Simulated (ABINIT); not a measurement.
# Quasiparticle gap of BaO2 (I4/mmm) in ABINIT

Wanted: ground state, empty states, screening and self-energy for BaO2 (I4/mmm).

Calculated with ABINIT 10.8.3; LDA and many-body steps on it, plane waves.

Most raw output is cut from this account.

### Step 1. Set-up

Symmetry: I4/mmm, No. 139, tetragonal system. Conventional cell: a = 3.802 Å, b = 3.802 Å, c = 6.779 Å, α = 90.00°, β = 90.00°, γ = 90.00°. Nearest to Ba lie 10 O at 2.65 to 2.79 Å. Nearest to O lie 1 O at 1.48 Å and 5 Ba at 2.65 to 2.79 Å. Farther neighbours and most contacts between anions are not listed.

The cell and positions come from the Crystallography Open Database and are kept as given unless a step says otherwise. Spin-orbit coupling is left out unless a step names it.

### Step 2. Ground state

This step: ABINIT 10.8.3; DFT, LDA, plane waves, norm-conserving pseudopotentials.

The ground-state density comes first.

run.abi reads:

```
acell 3*1.0 Angstrom
rprim 
  -1.900800000000 1.900800000000 3.389300000000
  1.900800000000 -1.900800000000 3.389300000000
  1.900800000000 1.900800000000 -3.389300000000
ntypat 2
znucl 56 8
natom 3
typat 1 2 2
xred 
  0.000000000000 0.000000000000 0.000000000000
  0.390700000000 0.390700000000 0.000000000000
  0.609300000000 0.609300000000 0.000000000000
pp_dirpath "pseudos"
pseudos "Ba.upf, O.upf"
ecut 36
ngkpt 8 8 8
nshiftk 1
shiftk 0 0 0
kptopt 1
chksymbreak 0
nband 16
occopt 1
tolvrs 1e-10
nstep 60
prtwf 0
optforces 0
optstress 0
indata_prefix "in"
outdata_prefix "out"
tmpdata_prefix "tmp"
```

Launch:

```sh
> OMP_NUM_THREADS=1 mpirun -n 4 abinit run.abi > log
```

Elapsed: 86 s, on 4 MPI ranks of Intel Xeon Platinum 8259CL at 2.50GHz (Skylake/Cascade Lake), shared host; peak memory 0.41 GiB.

This step gave:

```
total energy               : -1666.3501 eV
gap                        : 1.995 eV
k of the valence top       : 0.5, 0.5, 0.5
k of the conduction bottom : 0.5, 0.5, 0.5
least direct gap           : 1.995 eV
```

The gap is direct, at (0.500, 0.500, 0.500).

### Step 3. Bands along the symmetry lines

Levels along a band path, at the cheap level, show where the edges lie and whether the meshes to come will hold them.

run.abi reads:

```
acell 3*1.0 Angstrom
rprim 
  -1.900800000000 1.900800000000 3.389300000000
  1.900800000000 -1.900800000000 3.389300000000
  1.900800000000 1.900800000000 -3.389300000000
ntypat 2
znucl 56 8
natom 3
typat 1 2 2
xred 
  0.000000000000 0.000000000000 0.000000000000
  0.390700000000 0.390700000000 0.000000000000
  0.609300000000 0.609300000000 0.000000000000
pp_dirpath "pseudos"
pseudos "Ba.upf, O.upf"
ecut 36
iscf -2
irdden 1
kptopt 0
nkpt 76
kpt 
  0.00000000 0.00000000 0.00000000
  0.00000000 0.00000000 0.06250000
  0.00000000 0.00000000 0.12500000
  0.00000000 0.00000000 0.18750000
  0.00000000 0.00000000 0.25000000
  0.00000000 0.00000000 0.31250000
  0.00000000 0.00000000 0.37500000
  0.00000000 0.00000000 0.43750000
  0.00000000 0.00000000 0.50000000
  0.03125000 0.03125000 0.46875000
  0.06250000 0.06250000 0.43750000
  0.09375000 0.09375000 0.40625000
  0.12500000 0.12500000 0.37500000
  0.15625000 0.15625000 0.34375000
  0.18750000 0.18750000 0.31250000
  0.21875000 0.21875000 0.28125000
  0.25000000 0.25000000 0.25000000
  0.21875000 0.28125000 0.21875000
  0.18750000 0.31250000 0.18750000
  0.15625000 0.34375000 0.15625000
  0.12500000 0.37500000 0.12500000
  0.09375000 0.40625000 0.09375000
  0.06250000 0.43750000 0.06250000
  0.03125000 0.46875000 0.03125000
  0.00000000 0.50000000 0.00000000
  0.00000000 0.43750000 0.00000000
  0.00000000 0.37500000 0.00000000
  0.00000000 0.31250000 0.00000000
  0.00000000 0.25000000 0.00000000
  0.00000000 0.18750000 0.00000000
  0.00000000 0.12500000 0.00000000
  0.00000000 0.06250000 0.00000000
  0.00000000 0.00000000 0.00000000
  0.06250000 0.06250000 -0.06250000
  0.12500000 0.12500000 -0.12500000
  0.18750000 0.18750000 -0.18750000
  0.25000000 0.25000000 -0.25000000
  0.31250000 0.31250000 -0.31250000
  0.37500000 0.37500000 -0.37500000
  0.43750000 0.43750000 -0.43750000
  0.50000000 0.50000000 -0.50000000
  0.47857885 0.52142115 -0.47857885
  0.45715770 0.54284230 -0.45715770
  0.43573656 0.56426344 -0.43573656
  0.41431541 0.58568459 -0.41431541
  0.39289426 0.60710574 -0.39289426
  0.37147312 0.62852688 -0.37147312
  0.35005197 0.64994803 -0.35005197
  0.32863082 0.67136918 -0.32863082
  -0.32863082 0.32863082 0.32863082
  -0.28755197 0.28755197 0.28755197
  -0.24647311 0.24647311 0.24647311
  -0.20539426 0.20539426 0.20539426
  -0.16431541 0.16431541 0.16431541
  -0.12323656 0.12323656 0.12323656
  -0.08215770 0.08215770 0.08215770
  -0.04107885 0.04107885 0.04107885
  0.00000000 0.00000000 0.00000000
  0.00000000 0.00000000 0.50000000
  -0.01965771 0.01965771 0.50000000
  -0.03931541 0.03931541 0.50000000
  -0.05897312 0.05897312 0.50000000
  -0.07863083 0.07863083 0.50000000
  -0.09828853 0.09828853 0.50000000
  -0.11794624 0.11794624 0.50000000
  -0.13760394 0.13760394 0.50000000
  -0.15726165 0.15726165 0.50000000
  0.50000000 0.50000000 -0.15726165
  0.50000000 0.50000000 -0.20010394
  0.50000000 0.50000000 -0.24294624
  0.50000000 0.50000000 -0.28578853
  0.50000000 0.50000000 -0.32863082
  0.50000000 0.50000000 -0.37147312
  0.50000000 0.50000000 -0.41431541
  0.50000000 0.50000000 -0.45715771
  0.50000000 0.50000000 -0.50000000
istwfk *1
nband 18
nbdbuf 2
tolwfr 1e-08
nstep 40
prtwf 0
prtvol 0
indata_prefix "in"
outdata_prefix "out"
tmpdata_prefix "tmp"
```

The job ended after 60 s (4 MPI ranks; peak memory 0.37 GiB).

Numbers from this step:

| Property | Result |
| --- | --- |
| gap | 1.995 eV |
| k of the valence top | 0.5, 0.5, -0.5 |
| k of the conduction bottom | 0.5, 0.5, -0.5 |
| least direct gap | 1.995 eV |

The gap is 1.995 eV, as in the run before at this level.

The electronic bands at the labelled points (eV, zero at the top of the highest filled band):

```tsv
point	band 8	band 9	band 10	band 11	band 12	band 13	band 14	band 15
Γ	-3.53	-3.53	-1.20	-1.20	3.19	4.44	4.93	7.20
halfway	-4.57	-3.38	-1.82	-0.31	4.79	5.81	6.25	6.55
X	-3.21	-3.14	-2.36	-0.25	4.65	6.30	6.57	7.99
halfway	-3.23	-3.22	-1.99	-0.53	3.94	6.30	6.58	7.03
P	-3.26	-3.26	-1.23	-1.23	3.32	6.44	6.44	6.59
halfway	-3.94	-3.94	-0.88	-0.85	3.18	5.64	6.65	7.21
N	-4.81	-4.65	-0.48	-0.36	2.97	4.88	5.93	7.19
halfway	-4.22	-4.12	-0.92	-0.80	3.86	4.23	6.05	6.57
Γ	-3.53	-3.53	-1.20	-1.20	3.19	4.44	4.93	7.20
halfway	-3.55	-3.55	-0.54	-0.54	2.50	3.07	5.04	7.61
M	-3.50	-3.50	0.00	0.00	2.00	4.17	5.80	8.02
halfway	-3.86	-3.79	-0.07	-0.04	2.70	4.22	6.51	6.72
S	-4.48	-4.35	-0.30	-0.19	4.33	4.39	5.56	7.64
jump to S0	-4.48	-4.35	-0.30	-0.19	4.33	4.39	5.56	7.64
halfway	-4.48	-4.36	-1.01	-0.82	4.77	5.07	5.84	6.97
Γ	-3.53	-3.53	-1.20	-1.20	3.19	4.44	4.93	7.20
jump to X	-3.21	-3.14	-2.36	-0.25	4.65	6.30	6.57	7.99
halfway	-3.43	-3.23	-2.15	-0.23	4.62	6.18	6.87	8.01
R	-4.06	-3.30	-1.61	-0.19	4.53	5.92	6.63	7.40
jump to G	-4.06	-3.30	-1.61	-0.19	4.53	5.92	6.63	7.40
halfway	-4.40	-3.47	-0.29	-0.06	3.37	4.27	6.17	6.82
M	-3.50	-3.50	0.00	0.00	2.00	4.17	5.80	8.02
```

### Step 4. Empty states on the mesh, 4×4×4 mesh, 43 bands

The sums over transitions need many empty states on a uniform mesh; this step solves for them.

run.abi reads:

```
acell 3*1.0 Angstrom
rprim 
  -1.900800000000 1.900800000000 3.389300000000
  1.900800000000 -1.900800000000 3.389300000000
  1.900800000000 1.900800000000 -3.389300000000
ntypat 2
znucl 56 8
natom 3
typat 1 2 2
xred 
  0.000000000000 0.000000000000 0.000000000000
  0.390700000000 0.390700000000 0.000000000000
  0.609300000000 0.609300000000 0.000000000000
pp_dirpath "pseudos"
pseudos "Ba.upf, O.upf"
ecut 36
ngkpt 4 4 4
nshiftk 1
shiftk 0 0 0
kptopt 1
chksymbreak 0
iscf -2
irdden 1
istwfk *1
nband 43
nbdbuf 4
tolwfr 1e-09
nstep 60
prtvol 0
indata_prefix "in"
outdata_prefix "out"
tmpdata_prefix "tmp"
```

Elapsed: 34 s, on 4 MPI ranks; peak memory 0.33 GiB.

This step gave:

* gap: 1.995 eV
* k of the valence top: 0.5, 0.5, 0.5
* k of the conduction bottom: 0.5, 0.5, 0.5
* least direct gap: 1.995 eV
* k points computed: 13
* lowest point of the top converged band, above the valence top: 31.46 eV

On this mesh the gap is 1.995 eV.

### Step 5. Screening, 4×4×4 mesh, 39 bands, screening to 87.1 eV

The RPA dielectric matrix is built and inverted for each q.

This step: RPA screening on LDA, plane waves, norm-conserving pseudopotentials.

run.abi, as its differences from that of step 4:

```diff
@@ -21,10 +21,11 @@
 chksymbreak 0
-iscf -2
-irdden 1
 istwfk *1
-nband 43
-nbdbuf 4
-tolwfr 1e-09
-nstep 60
-prtvol 0
+occopt 1
+irdwfk 1
+optdriver 3
+nband 39
+ecuteps 3.2
+inclvkb 2
+awtr 1
+symchi 1
 indata_prefix "in"
```

Run time: 2.8 min. Hardware: 4 MPI ranks; peak memory 1.8 GiB.

Numbers from this step:

| Property | Result |
| --- | --- |
| ε∞ with local fields, on this mesh, along the program's q direction | 3.454 |
| the same without local fields | 3.782 |
| plasma frequency | 24.89 eV |
| plane waves in the screening matrix | 89 |

Local fields lower ε∞ by 9 %.

### Step 6. Self-energy, 4×4×4 mesh, 39 bands, screening to 87.1 eV

The self-energy is evaluated for the states that the input lists, and the levels follow from it, in one-shot runs by the linearised quasiparticle equation.

This step: G0W0 on LDA, plane waves, norm-conserving pseudopotentials.

run.abi, as its differences from that of step 5:

```diff
@@ -24,8 +24,17 @@
 irdwfk 1
-optdriver 3
+optdriver 4
 nband 39
+gwcalctyp 0
+ecutsigx 36
+symsigma 1
+nkptgw 2
+kptgw 
+  0.5000000000 0.5000000000 0.5000000000
+  0.0000000000 0.0000000000 0.0000000000
+bdgw 
+  10 13
+  10 13
 ecuteps 3.2
-inclvkb 2
-awtr 1
-symchi 1
+irdscr 1
+ppmodel 1
 indata_prefix "in"
```

The job ended after 22 s (4 MPI ranks; peak memory 1.9 GiB).

Numbers from this step:

| Quantity | Value |
| --- | --- |
| G0W0 gap on the points computed | 3.959 eV |
| starting gap on the mesh | 1.995 eV |
| k of the valence top | 0.5, 0.5, 0.5 |
| k of the conduction bottom | 0.5, 0.5, 0.5 |
| Z at the valence top | 0.788 |
| Z at the conduction bottom | 0.863 |
| least direct G0W0 gap on the computed points | 3.959 eV |

The gap on the mesh goes from 2.00 eV to 3.96 eV, a correction of +1.96 eV.

Limits: finite bands, cutoff and mesh; no spin-orbit coupling. v1 is the top filled band, c1 the lowest empty one. Levels before and after the correction, in eV, zero at the valence-band top of each column:

```tsv
	conduction bottom	valence top
Kohn-Sham	2.00	0.00
G0W0	3.96	0.00
```

```tsv
	level	energy (eV)
Kohn-Sham	(0.5 0.5 0.5) v2-v1	0.000
Kohn-Sham	(0.5 0.5 0.5) c1	1.995
Kohn-Sham	(0.5 0.5 0.5) c2	4.174
G0W0	(0.5 0.5 0.5) v2-v1	0.000
G0W0	(0.5 0.5 0.5) c1	3.959
G0W0	(0.5 0.5 0.5) c2	7.161
```

### Step 7. Where the time went

Times are wall times on 4 MPI ranks of Intel Xeon Platinum 8259CL at 2.50GHz (Skylake/Cascade Lake), shared host. The host was busy with other work, so they are no guide to cost.

```tsv
step	time	share	memory (GiB)
ground state	86 s	23 %	0.41
bands along the symmetry lines	60 s	16 %	0.37
empty states on the mesh	34 s	9 %	0.33
screening	2.8 min	45 %	1.8
self-energy	22 s	6 %	1.9
```

### Step 8. What came out

| Item | Value |
| --- | --- |
| LDA gap | 2.00 eV, direct |
| G0W0 gap on the mesh | 3.96 eV |
| GW settings | 4×4×4 mesh, 39 bands, screening to 87.1 eV, Godby-Needs plasmon pole |
| known limits | not at the basis limit; no spin-orbit coupling |

G0W0 moves the gap on the mesh from 2.00 eV to 3.96 eV (+1.96 eV), with Z of 0.79 and 0.86 at the edges. Local fields lower the RPA ε∞ on this mesh from 3.78 to 3.45. Only 2 of the mesh's irreducible points were corrected, so a valley elsewhere could overtake. The dearest step here is «screening». Bands and cutoff are finite, so the gap is not at the basis limit. The miss can reach some tenths of an eV and take either sign; the mesh is an error of its own. In the G0W0 run levels were corrected at 2 k points alone, so a gap called «on the mesh» is the least over those, and an edge elsewhere would be missed. The many-body steps are scalar-relativistic: spin-orbit coupling is not in them.

[Paths, hosts, dates, memory and timing lines, banners, echoed tables and standing remarks are left out of the program output.]

[Logs are printed without paths, hosts, clocks, repeated set-up lines and the standing remarks that a program may print on its own settings, such as how far it seeks lower states.]

[Runs of the session that timed out or met a known fault of the program may be left out.]

[Hosts, paths, dates, database ids (printed as entryN), source tags and the programs' standing remarks are cut or masked in the printed files.]

[G0W0 gaps are taken among the corrected bands and points alone; a level outside them can change the order at an edge.]

[Where the unnamed code stands beside ABINIT at settings called matched, ABINIT's density can come from a denser mesh and the files from another edition; pairs whose starting gaps differed by over 0.03 eV were left out, so agreement reads better than it is.]
